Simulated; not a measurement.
# Oxygen vacancy in MgO: the converged (+1/0) level from two single-k-point runs

A supercell calculation of a charged defect is cheapest with a single k-point, but the defect then overlaps with its periodic images and its level depends on the point chosen. For the oxygen vacancy in rocksalt MgO, a trap for electrons in the oxide, the question is whether two such runs give the level of a converged mesh, and how much one image contributes. The first attempt below contains an error in its treatment of the second k-point; it is found and corrected further on.

## The level and its dependence on k

The (+1/0) level is the Fermi energy, measured from the valence edge $E_v$, at which the two charge states cost the same energy:

$$\varepsilon = E(0)-E(+1)-E_v+C(0)-C(+1),$$

where $E(q)$ are total energies and $C(q)$ the finite-size corrections. The neutral vacancy holds two electrons, the positive one a single electron.

The charge states (cell of 71 atoms), each on the structure used for its energy: total moment, finite-size correction, largest shift of an atom from the unrelaxed defect cell, the five atoms nearest to the defect's centre (computed: unnamed code, plane-wave PAW DFT, PBEsol; total energies of defect supercells, corrected by the Ewald point-charge term and potential alignment at far atoms):

| charge | moment (μB) | correction (eV) | largest shift (Å) | nearest atoms (Å) |
| --- | --- | --- | --- | --- |
| +1 | 1.00 | 0.0999 | 0.104 | Mg 2.21, Mg 2.21, Mg 2.21, Mg 2.21, Mg 2.21 |
| 0 | 0 | 0 | 0.0185 | Mg 2.12, Mg 2.12, Mg 2.13, Mg 2.13, Mg 2.13 |

The moments were imposed. Every run uses the same two relaxed structures, so only the sampling changes. The starting structure of MgO came from the Materials Project.

The level is periodic in the supercell's reciprocal lattice. With equal energies at $\mathbf k$ and $-\mathbf k$, its Fourier series contains only cosines:

$$\varepsilon(\mathbf k)=\varepsilon_\infty+\sum_{\mathbf R\neq0}t(\mathbf R)\cos(\mathbf k\cdot\mathbf R).$$

The cosines average to zero over the zone, so a converged mesh returns $\varepsilon_\infty$. The first approximation enters here: a self-consistent run also adapts its density to its k-point, which the series neglects. For total energies this effect is of second order in the density change.

At the zone centre every phase is one. At $(\tfrac14,\tfrac14,\tfrac14)$, with $\mathbf R=n_1\mathbf a_1+n_2\mathbf a_2+n_3\mathbf a_3$, the phase is $\cos[\pi(n_1+n_2+n_3)/2]$, which is one, zero or minus one.

| quantity | symbol | value | unit | origin |
| --- | --- | --- | --- | --- |
| level above the valence edge, zone centre alone | $\varepsilon_\Gamma$ | 2.256 | eV | computed [1] |
| level above the valence edge, one point (¼, ¼, ¼) in units of the supercell's reciprocal vectors | $\varepsilon_Q$ | 2.460 | eV | computed [1] |
| band gap | $E_g$ | 4.611 | eV | computed [1] |
| mass that sets the decay of the defect state | $m^*$ | 1 | m₀ | assumed: free-electron mass |
| number of nearest images | $N_1$ | 6 | – | from the table |
| sum of the phases over them | $C_1$ | 2 | – | from the table |

[1] Computed: unnamed code, plane-wave PAW DFT, PBEsol; total energies of defect supercells, corrected by the Ewald point-charge term and potential alignment at far atoms.

Constants: $\hbar^2/2m_0$ = 3.81 eV Å².

## First attempt

For the translations $\pm\mathbf a_1$, $\pm\mathbf a_2$ and $\pm\mathbf a_3$ the sum $n_1+n_2+n_3$ is odd and the phase vanishes. The nearest images therefore drop out at $(\tfrac14,\tfrac14,\tfrac14)$, more distant ones are weak, and $\varepsilon_Q$ can be taken as the converged level. The error of the zone-centre run is then

$$\varepsilon_\Gamma-\varepsilon_\infty=2.256-2.460=-0.204\ \text{eV}.$$

## A check of the phases

If this is right, the phases must sum to zero over the shortest translations of the actual cell.

Shells of supercell translations R = n₁a₁ + n₂a₂ + n₃a₃: length, number, and the sum of cos[π(n₁ + n₂ + n₃)/2] over the shell (from the cell):

| ∣R∣ (Å) | N | Σ cos |
| --- | --- | --- |
| 8.941 | 6 | 2 |
| 10.75 | 4 | 4 |
| 11.92 | 2 | 0 |
| 12.99 | 2 | 0 |
| 14.90 | 4 | 0 |
| 15.49 | 6 | −2 |

They do not: the first row gives 2. In this cell $\mathbf a_1-\mathbf a_2$ is as short as $\mathbf a_1$ and $\mathbf a_2$, while $\mathbf a_3$ is longer. The six nearest translations are $\pm\mathbf a_1$ and $\pm\mathbf a_2$, with phase zero, and $\pm(\mathbf a_1-\mathbf a_2)$, with $n_1+n_2+n_3=0$ and phase one. The point cancels the nearest shell only where all its translations have an odd sum, as in a simple cubic supercell. Here part of the shell survives, and the value $-0.204$ eV must be discarded.

## The corrected working

Let $t(\mathbf R)=t_1w(\mathbf R)$, with $w=1$ for the nearest shell. The two runs then obey

$$\varepsilon_Q-\varepsilon_\infty=\rho\,(\varepsilon_\Gamma-\varepsilon_\infty),\qquad \rho=\frac{\sum w\cos(\mathbf k_Q\cdot\mathbf R)}{\sum w},$$

and therefore

$$\varepsilon_\infty=\frac{\varepsilon_Q-\rho\,\varepsilon_\Gamma}{1-\rho}.$$

**Nearest shell alone.** The phase ratio is $\rho_1=C_1/N_1=2/6=0.333$, so

$$\varepsilon_\infty^{(1)}=\frac{2.460-0.333\times2.256}{1-0.333}=2.562\ \text{eV}.$$

**All listed shells.** A bound state at a distance $\Delta$ from the nearer band edge decays as $\exp(-\kappa r)$, with $\kappa=\sqrt{2m^*\Delta}/\hbar$. The second approximation is to let the coefficients follow this exponential alone, whatever the direction:

$$w=\exp[-\kappa(|\mathbf R|-|\mathbf R_1|)].$$

The nearer edge is the conduction edge. With $\varepsilon_Q$ as a provisional level,

$$\Delta=E_g-\varepsilon_Q=4.611-2.460=2.151\ \text{eV},$$

$$\kappa=\sqrt{\frac{(m^*/m_0)\,\Delta}{\hbar^2/2m_0}}=\sqrt{\frac{1\times2.151\ \text{eV}}{3.81\ \text{eV Å}^2}}=0.751\ \text{Å}^{-1}.$$

For each row of the table of translations, $w$ is multiplied by the number $N$ and, separately, by the phase sum. Adding the rows gives $\sum w=7.427$ and $\sum w\cos=3.014$. The weight of an image in the last row is already below one per cent. Then

$$\rho=\frac{3.014}{7.427}=0.406,$$

$$\varepsilon_\infty=\frac{2.460-0.406\times2.256}{1-0.406}=2.599\ \text{eV}.$$

The error of the zone-centre run is

$$\varepsilon_\Gamma-\varepsilon_\infty=2.256-2.599=-0.343\ \text{eV},$$

and the coefficient of one nearest image is

$$t_1=\frac{\varepsilon_\Gamma-\varepsilon_\infty}{\sum w}=\frac{-0.343\ \text{eV}}{7.427}=-46.2\ \text{meV}.$$

The negative sign fits the nodeless state of the vacancy: at the zone centre neighbouring copies combine in phase, which lowers the energy.

## Comparison with a converged mesh

| quantity | by hand | reference | unit | hand value less reference |
| --- | --- | --- | --- | --- |
| level against the run on a 4×4×4 mesh: all listed shells | 2.599 | 2.593 (a) | eV | +0.0060 |
| the same, nearest shell alone | 2.562 | 2.593 (a) | eV | −0.031 |
| the single point (¼, ¼, ¼) as it stands | 2.460 | 2.593 (a) | eV | −0.13 |

(a) Full calculation, as in [1].

The reference is a separate calculation at the same level of theory on a 4×4×4 mesh. The estimate with all listed shells is 6 meV too high; the nearest shell alone leaves it 31 meV too low.

The 6 meV exceed the rounding. Most of them come from the valence edge: the same extrapolation, applied to the values of $E_v$ in the table below, gives an edge roughly 4 meV lower than that of the 3×3×3 mesh, and so a level too high by as much. The edge belongs to the host and need not follow weights made for the defect state.

The weights themselves are uncertain by a similar amount. Outside the vacancy a spherical state decays as $\exp(-\kappa r)/r$, and the weights omit the factor $1/r$. Including $|\mathbf R_1|/|\mathbf R|$ in them would reduce the second shell by about a sixth and lower the estimate by roughly 4 meV.

The other meshes test the diagnosis of the error directly.

Parts of the level that also change with the sampling, and the other meshes of the series (on an n×n×n mesh only translations with all n_i multiples of n remain): valence edge on the cell's scale, correction of the lower charge less that of the upper one, level (computed: unnamed code, plane-wave PAW DFT, PBEsol; total energies of defect supercells, corrected by the Ewald point-charge term and potential alignment at far atoms):

| k-points | E_v (eV) | correction (eV) | level (eV) |
| --- | --- | --- | --- |
| zone centre | 7.9567 | −0.110 | 2.256 |
| (¼, ¼, ¼) | 7.9262 | −0.104 | 2.460 |
| 2×2×2 through the zone centre | 7.9100 | −0.100 | 2.594 |
| 2×2×2 shifted by half a step | 7.9095 | −0.0999 | 2.593 |
| 3×3×3 through the zone centre | 7.9096 | −0.0999 | 2.593 |

The shifted 2×2×2 mesh consists of the points $(\pm\tfrac14,\pm\tfrac14,\pm\tfrac14)$. For $\mathbf a_1-\mathbf a_2$ the phase is $+1$ where the first two components have equal signs and $-1$ where they differ, so the mesh cancels the term that the single point keeps. Its level is 2.593 eV, against 2.460 eV for the single point. One point can replace this mesh only if the symmetry of the cell makes all its points equivalent.

The table also shows what $t_1$ contains. The valence edge of the zone-centre run lies about 0.05 eV above that of the 3×3×3 mesh, which explains less than a fifth of the zone-centre error, with the same sign. The coefficient thus collects the dispersion of all filled states that differ between the charge states, together with sampling errors of the host edge and the alignment. It is not the hopping integral of one orbital.

## What limits the accuracy

The weakest input is the assumed mass, through $\kappa\propto\sqrt{m^*}$. The level depends on it only by way of $\rho$, with

$$\frac{\partial\varepsilon_\infty}{\partial\rho}=\frac{\varepsilon_Q-\varepsilon_\Gamma}{(1-\rho)^2}\approx0.6\ \text{eV}.$$

A slower decay strengthens the second shell, which raises $\rho$, but also the more distant shells, which lower it. A factor of two in the mass, either way, therefore moves the level by at most about 0.01 eV. It changes $t_1$ by about a tenth, because $t_1$ scales as $1/\sum w$; the comparison tests the sum over images, not its division among them.

Two single-point runs thus give the k-converged level of this cell to within 0.01 eV, with about $-46$ meV from each nearest image at the zone centre. Convergence with cell size is a separate matter. Semilocal functionals such as PBEsol also understate the gap and spread defect states too widely, so both values describe this level of theory, not the crystal.

Wall times in the study that this comes from, which may hold more runs than are used here, on shared hosts:

| run | level | formula | atoms | charge | k-mesh | cutoff | hardware | runs | wall time |
| --- | --- | --- | --- | --- | --- | --- | --- | --- | --- |
| cell relaxation | PBEsol | MgO | 2 | 0 | 11×11×11 | 420 eV | 32 threads of Arm Neoverse V2 | 1 | 1.4 s |
| DFPT phonons | PBEsol | MgO | 2 | 0 | 10×10×10 | 420 eV | 32 threads of Arm Neoverse V2 | 1 | 1.8 s |
| SCF | PBEsol | MgO | 2 | 0 | 11×11×11 | 420 eV | 32 threads of Arm Neoverse V2 | 1 | 0.27 s |
| SCF | PBEsol | MgO | 72 | 0 | 1×1×1 | 420 eV | 1 × NVIDIA GB200 (shared by up to 2 runs) with 32 threads of Arm Neoverse V2 | 2 | 1.2 to 1.3 s each |
| relaxation of atoms | PBEsol | Mg36O35 | 71 | 0 | 1×1×1 | 420 eV | 1 × NVIDIA GB200 (shared by up to 2 runs) with 32 threads of Arm Neoverse V2 | 1 | 3.2 s |
| relaxation of atoms | PBEsol, spin-polarised | Mg36O35 | 71 | +1 | 1×1×1 | 420 eV | 1 × NVIDIA GB200 (shared by up to 2 runs) with 32 threads of Arm Neoverse V2 | 1 | 3.8 s |
| SCF, from a saved state | PBEsol | Mg36O35 | 71 | 0 | 1×1×1 to 4×4×4 | 420 eV | 1 × NVIDIA GB200 (shared by up to 2 runs) with 32 threads of Arm Neoverse V2 | 6 | 1.6 to 6 s each |
| SCF, from a saved state | PBEsol, spin-polarised | Mg36O35 | 71 | +1 | 1×1×1 to 4×4×4 | 420 eV | 1 × NVIDIA GB200 (shared by up to 2 runs) with 32 threads of Arm Neoverse V2 | 6 | 1.5 to 9.6 s each |
| SCF and bands | PBEsol | MgO | 2 | 0 | 3×3×4 to 12×12×16 | 420 eV | 32 threads of Arm Neoverse V2 | 6 | 0.61 to 1.2 s each |
| place-levels (post-processing) | PBEsol | Mg36O35 | 71 | 0 | – | – | 32 threads of Arm Neoverse V2 | 6 | 0.12 to 0.19 s each |
| relaxation of atoms | PBEsol, spin-polarised | O | 2 | 0 | 1×1×1 | 420 eV | 2 threads of Arm Neoverse V2 | 1 | 40 s |

Each time is that of one step. Some steps read the files of earlier runs, which need not all be listed here.
